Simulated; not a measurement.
# BaZrO3 (Pm-3m): phonons and vibrational spectra, part 2 of 2

How does BaZrO3 (Pm-3m) vibrate, and is this structure a minimum?

DFT PBE, scalar-relativistic, plane waves, PAW.

So far. Step 3 (Relaxing to small forces for the phonons): The forces vanish by symmetry and the pressure is 0.006 GPa, within the tolerances set. The cell now holds 15.11 Å³/atom. The relaxed cell has a = 4.227 Å (conventional setting).

### 4. Zone-centre response

The zone centre is the only wavevector solved here; it holds the modes that light can see, as far as symmetry allows. The response to a homogeneous field gives the Born charges and the dielectric tensor.

The input, input.yaml:

```yaml
crystal:
  lattice:
    - [4.2271626591, 0.0, 0.0]
    - [0.0, 4.2271626591, 0.0]
    - [0.0, 0.0, 4.2271626591]
  atoms:
    - { symbol: Ba, position: [0.0, 0.0, 0.0] }
    - { symbol: Zr, position: [0.5, 0.5, 0.5] }
    - { symbol: O, position: [0.0, 0.5, 0.5] }
    - { symbol: O, position: [0.5, 0.0, 0.5] }
    - { symbol: O, position: [0.5, 0.5, 0.0] }
kpoints:
  mp_grid: { grid: [6, 6, 6] }
hamiltonian:
  xc: pbe
scf:
  occupations: { method: fixed }
output:
  eigenvalues: true
phonons:
  method: dfpt
  dielectric: true
  rigid_motions: translations
```

Run with:

```
$ dft run input.yaml --threads 4 --pin off --max-ram 14336MiB --backend cpu --events-out ev --progress --plain --runs-dir out
```

Numbers of over 12 decimals in the logs are rounded to 6 here.

The log of the run:

```text
[...]
Crystal: 5 atoms, lattice volume = 75.535 Å³
Basis set: ecut = 420 eV, 1419 PW (Γ), exchange–correlation on 60×60×60 points (8 copies of the dense FFT grid, shifted against one another)
Bands: 25, of which v1, the nominal top of the filled ones, is band 20 counted from 1 (19 counted from 0)
Symmetry: 48 space group operations
k-points: 80 of 216 (irreducible under 2 space group operations, time reversal used)
[...]
SCF iter   1: F=—  HF=-11844.694443 eV  |F-HF|=—  |Δ(HF+E_count)|=         —  Δρ=7.76e-4  dr2=1.81e-4  ethr=1.77e-3  ⟨swp⟩=4.3  Hψ=8621  notcnv=0  defer=178
[...]
SCF iter   9: F=-11844.694519 eV  HF=-11844.694519 eV  |F-HF|=7.28e-12  |Δ(HF+E_count)|=  2.55e-11  Δρ=7.14e-8  dr2=4.74e-12  ethr=1.00e-12  ⟨swp⟩=12.4  Hψ=13953  notcnv=0
SCF 1 converged in 9 iterations: F = -11844.694519 eV  dr2 = 4.74e-12
[...]
DFPT response loops at Γ: preconditioner auto → none (the input reference at scf.mixing.eps_inf says where Resta's filter doesn't serve); β = 0.50; Broyden in place of MSR1
── the response to a field inside a basis, on 6×6×6 k-points: an SCF that follows is theirs, and a resumed run solves both again ──
Bands: 21, of which v1, the nominal top of the filled ones, is band 20 counted from 1 (19 counted from 0)
k-points: 10 of 216
[...]
Eigensolver: Dense (10 Hₖ)
SCF iter   1: F=—  HF=-11844.692876 eV  |F-HF|=—  |Δ(HF+E_count)|=         —  Δρ=4.27e-4  dr2=2.45e-5  ethr=1.00e-1
[...]
SCF iter   4: F=-11844.692883 eV  HF=-11844.692883 eV  |F-HF|=3.39e-9  |Δ(HF+E_count)|=   6.71e-7  Δρ=4.40e-6  dr2=1.32e-8  ethr=2.57e-9
SCF 1 converged in 4 iterations: F = -11844.692883 eV  dr2 = 1.32e-8
[...]
SCF converged after 9 iterations
Free energy (F): -11844.694519 eV
[...]
Internal energy: -11844.694519 eV  (E = F + TS)
E sigma→0 (E₀):  -11844.694519 eV
Fermi energy:    9.499394 eV
[...]
--- Band table (eV; the first three rows and the last of 80) ---
  k-point 0: bands = [... 16 lower, 8.5386, 9.2750, 9.2750, 9.2750, 12.6791, 12.6791, 12.6791, 14.2108, ... 1 higher]
  k-point 1: bands = [... 16 lower, 8.3652, 8.6568, 9.1871, 9.1871, 12.7568, 13.2531, 13.2531, 14.6094, ... 1 higher]
  k-point 2: bands = [... 16 lower, 7.9938, 8.0606, 9.0764, 9.0764, 12.9299, 14.4027, 14.4027, 15.4446, ... 1 higher]
  k-point 79: bands = [... 16 lower, 7.0202, 9.4994, 9.4994, 9.4994, 15.4654, 15.4654, 15.4654, 16.2796, ... 1 higher]
--- Phonons (Γ-DFPT): 4 representative perturbations + reference, on 80 of 216 k-points (Σ response iterations 12) ---
  k mesh reduced under 2 symmetry operations, with k and −k counted as one. Each operation leaves every solved perturbation unchanged. A smaller set is not considered because the run solves the response to a homogeneous field
  ASR residual: 4.426e-4 → 0.000e0 eV/Å²; symmetrization residual: 4.097e-6 eV/Å²
  ASR residual per site (eV/Å²): 9.49e-6 4.43e-4 2.49e-4 2.49e-4 2.49e-4
  Γ frequencies (cm⁻¹): 0.00 0.00 0.00 86.16 86.16 86.16 181.17 181.17 181.17 186.00 186.00 186.00 471.73 471.73 471.73
  ε∞ (high-frequency dielectric tensor):
        4.866062     0.000000     0.000000
        0.000000     4.866062     0.000000
        0.000000     0.000000     4.866062
  ε⁰ (static dielectric tensor: ions relaxed, cell fixed):
       81.053118     0.000000     0.000000
        0.000000    81.053118     0.000000
        0.000000     0.000000    81.053118
  ε⁰ − ε∞ (ionic part):
       76.187056     0.000000     0.000000
        0.000000    76.187056     0.000000
        0.000000     0.000000    76.187056
  softest optical mode at Γ: 86.16 cm⁻¹; the repairs (sum rule, projections) moved no ω² at Γ by more than (2.30 cm⁻¹)²
  Born effective charges Z* (e; rows j = field, columns β = displacement):
    site 0:
         2.74114    0.00000   -0.00000
         0.00000    2.74114    0.00000
        -0.00000    0.00000    2.74114
    site 1:
         6.10657   -0.00000   -0.00000
         0.00000    6.10657    0.00000
        -0.00000    0.00000    6.10657
    site 2:
        -4.84035    0.00000   -0.00000
         0.00000   -2.00368    0.00000
        -0.00000    0.00000   -2.00368
    site 3:
        -2.00368   -0.00000    0.00000
         0.00000   -4.84035   -0.00000
         0.00000    0.00000   -2.00368
    site 4:
        -2.00368   -0.00000   -0.00000
        -0.00000   -2.00368    0.00000
        -0.00000    0.00000   -4.84035
  Z* charge neutrality: 1.147e-2 e pre-enforcement
  solved inside a basis spanned on kpoints, on 6×6×6 k-points, its susceptibility summed on 10×10×10: ε∞ is read to err by 1.6e-2, Z* by 3.4e-2 e (field_mesh: kpoints solves on kpoints); Z* is corrected for what the basis lacks
  optical modes at Γ without the LO–TO term, one row a degenerate level:
      ω (cm⁻¹)  modes    IR ((D/Å)²/amu)
         86.16      3            40.8843
        181.17      3            77.6084
        186.00      3             0.0000
        471.73      3            49.6778
  optical modes at Γ + LO–TO along q̂ = [1.0000, 0.0000, 0.0000]:
      ω (cm⁻¹)  modes    IR ((D/Å)²/amu)
         86.16      2            27.2562
        123.72      1             0.0977
        181.17      2            51.7390
        186.00      3             0.0000
        367.05      1             5.4192
        471.73      2            33.1185
        661.84      1            50.5400
  optical modes at Γ + LO–TO along q̂ = [0.0000, 1.0000, 0.0000]:
      ω (cm⁻¹)  modes    IR ((D/Å)²/amu)
         86.16      2            27.2562
        123.72      1             0.0977
        181.17      2            51.7390
        186.00      3             0.0000
        367.05      1             5.4192
        471.73      2            33.1185
        661.84      1            50.5400
  optical modes at Γ + LO–TO along q̂ = [0.0000, 0.0000, 1.0000]:
      ω (cm⁻¹)  modes    IR ((D/Å)²/amu)
         86.16      2            27.2562
        123.72      1             0.0977
        181.17      2            51.7390
        186.00      3             0.0000
        367.05      1             5.4192
        471.73      2            33.1185
        661.84      1            50.5400
```

It took 29 s on 4 threads of Arm Neoverse V2, shared host; peak memory 1 GiB.

This step gave:

* sum-rule residual before enforcement: 4.43e-4 eV/Å²
* miss of the charge sum rule: 0.01147 e
* estimated error of the dielectric tensor: 0.01627
* estimated error of the Born charges: 0.03411 e
* point group: m-3m
* highest optical mode at the zone centre (no LO-TO term): 471.7 cm⁻¹
* lowest optical zone-centre mode: 86.16 cm⁻¹
* mean high-frequency dielectric constant: 4.866
* largest Born charge (third of the trace): 6.107 e
* mean static dielectric constant: 81.05
* top of the zone-centre spectrum with the field: 661.8 cm⁻¹

Without the LO-TO term. Patterns of degenerate modes are one choice out of their space. Modes at Γ, with each element's share of the kinetic energy:

| mode | frequency (cm⁻¹) | symmetry | Ba % | Zr % | O % |
| --- | --- | --- | --- | --- | --- |
| 1 | 0.0 | acoustic | 50 | 33 | 17 |
| 2 | 0.0 | acoustic | 50 | 33 | 17 |
| 3 | 0.0 | acoustic | 50 | 33 | 17 |
| 4 | 86.2 | T1u | 42 | 9 | 49 |
| 5 | 86.2 | T1u | 42 | 9 | 49 |
| 6 | 86.2 | T1u | 42 | 9 | 49 |
| 7 | 181.2 | T1u | 8 | 57 | 35 |
| 8 | 181.2 | T1u | 8 | 57 | 35 |
| 9 | 181.2 | T1u | 8 | 57 | 35 |
| 10 | 186.0 | T2u | 0 | 0 | 100 |
| 11 | 186.0 | T2u | 0 | 0 | 100 |
| 12 | 186.0 | T2u | 0 | 0 | 100 |
| 13 | 471.7 | T1u | 0 | 1 | 99 |
| 14 | 471.7 | T1u | 0 | 1 | 99 |
| 15 | 471.7 | T1u | 0 | 1 | 99 |

Displacements in mode 5 (86.2 cm⁻¹), the largest set to 1:
```
Ba1 -0.14  0.50  0.16
Zr2  0.08 -0.28 -0.09
O3   0.19 -1.00 -0.33
O4   0.28 -0.67 -0.33
O5   0.28 -1.00 -0.22
```

Displacements in mode 12 (186.0 cm⁻¹), the largest set to 1:
```
Ba1  0.00  0.00  0.00
Zr2  0.00  0.00  0.00
O3   0.00  0.73  1.00
O4  -0.21  0.00 -1.00
O5   0.21 -0.73  0.00
```

Optical modes at the zone centre, without and with the macroscopic field of the longitudinal modes; each column is sorted by frequency, so a row need not hold one and the same mode. Modes with and without the field, by row:

| rank among optical modes | no field (cm⁻¹) | q along (1, 0, 0) (cm⁻¹) |
| --- | --- | --- |
| 1 | 86.2 | 86.2 |
| 2 | 86.2 | 86.2 |
| 3 | 86.2 | 123.7 |
| 4 | 181.2 | 181.2 |
| 5 | 181.2 | 181.2 |
| 6 | 181.2 | 186 |
| 7 | 186 | 186 |
| 8 | 186 | 186 |
| 9 | 186 | 367.1 |
| 10 | 471.7 | 471.7 |
| 11 | 471.7 | 471.7 |
| 12 | 471.7 | 661.8 |

Born charge (rows field, columns displacement) (e), principal values of the symmetric part by kind of site:

| atom | atoms with these values | low | middle | high | mean |
| --- | --- | --- | --- | --- | --- |
| Ba1 | 1 | 2.74 | 2.74 | 2.74 | 2.74 |
| Zr2 | 1 | 6.11 | 6.11 | 6.11 | 6.11 |
| O3 | 3 | -4.84 | -2.00 | -2.00 | -2.95 |

In full for O3:

```
-4.84  0.00  0.00
 0.00 -2.00  0.00
 0.00  0.00 -2.00
```

High-frequency dielectric tensor:

```
4.87 0.00 0.00
0.00 4.87 0.00
0.00 0.00 4.87
```

Static dielectric tensor (ions relaxed, fixed cell):

```
81.05  0.00  0.00
 0.00 81.05  0.00
 0.00  0.00 81.05
```

Transverse modes. Infrared lines, with heights relative to the strongest:

| position (cm⁻¹) | label | relative intensity |
| --- | --- | --- |
| 86 | T1u | 53 |
| 181 | T1u | 100 |
| 186 | T2u | 0.0 |
| 472 | T1u | 64 |

Before it was imposed, the acoustic sum rule was missed by 4.4e-4 eV/Å² and the charge sum rule by 0.011 e. Small misses are needed for a sound result but don't prove that mesh and cutoff are converged. The lowest optical mode is real, 86.2 cm⁻¹.

### 5. What came out

| Property | Result |
| --- | --- |
| space group after relaxation (within 0.01 Å) | Pm-3m |
| volume per atom | 15.1 Å³ |
| gap on the k-mesh | 3.18 eV |
| highest optical mode at the zone centre (no LO-TO term) | 472 cm⁻¹ |
| top of the zone-centre spectrum with the field | 662 cm⁻¹ |
| lowest optical zone-centre mode | 86.2 cm⁻¹ |
| mean high-frequency dielectric constant | 4.87 |
| mean static dielectric constant | 81.1 |
| largest Born charge (third of the trace) | 6.11 e |
| imaginary modes at Γ (the only wavevector solved) | none |

What this shows: The structure is stable against zone-centre distortions, since no mode there is imaginary; other wavevectors were not solved, so zone-boundary instabilities are untested. Without the field, the optical modes at Γ span 86 to 472 cm⁻¹. No dispersion was computed. The highest mode in this list at Γ, 471.7 cm⁻¹, is mostly motion of O (99 % of the kinetic energy). With the macroscopic field of the longitudinal modes the top of the zone-centre spectrum lies at 662 cm⁻¹, against 472 cm⁻¹ without it. Lattice motion raises the mean dielectric constant from 4.866 to 81.05. The strongest infrared line is at 181 cm⁻¹. Spin-orbit coupling is left out, which can matter for the heavy elements here. These are harmonic frequencies at zero temperature: anharmonic shifts, linewidths and thermal expansion are left out.

Calculation against experiment:

```
                                       quantity  measured          PBE, PAW
                         lattice constant a (Å)    4.1947    4.227 (+0.8 %)
static dielectric constant (mean of the tensor)        36  81.05 (+125.1 %)
```

Measured values from pmc:9457899 (2022) and arxiv:1312.3131 (2013).

How well it matches: The lattice constant a is off by +0.8 %: fair agreement. The static dielectric constant is off by +125.1 %. The grades are ours: good and fair within 0.7 and 1.5 % for the lattice constant a and 10 and 25 % for the static dielectric constant. Zero-point motion and thermal expansion (measured at up to 300 K) are not in the computed lattice constants and static dielectric constant. As a rule both would widen the computed cell, so the excess over experiment is if anything larger than shown.

[Logs are printed without paths, hosts, clocks, repeated set-up lines and the standing remarks that a program may print on its own settings, such as how far it seeks lower states.]

[Hosts, paths, dates, database ids (printed as entryN), source tags and the programs' standing remarks are cut or masked in the printed files.]
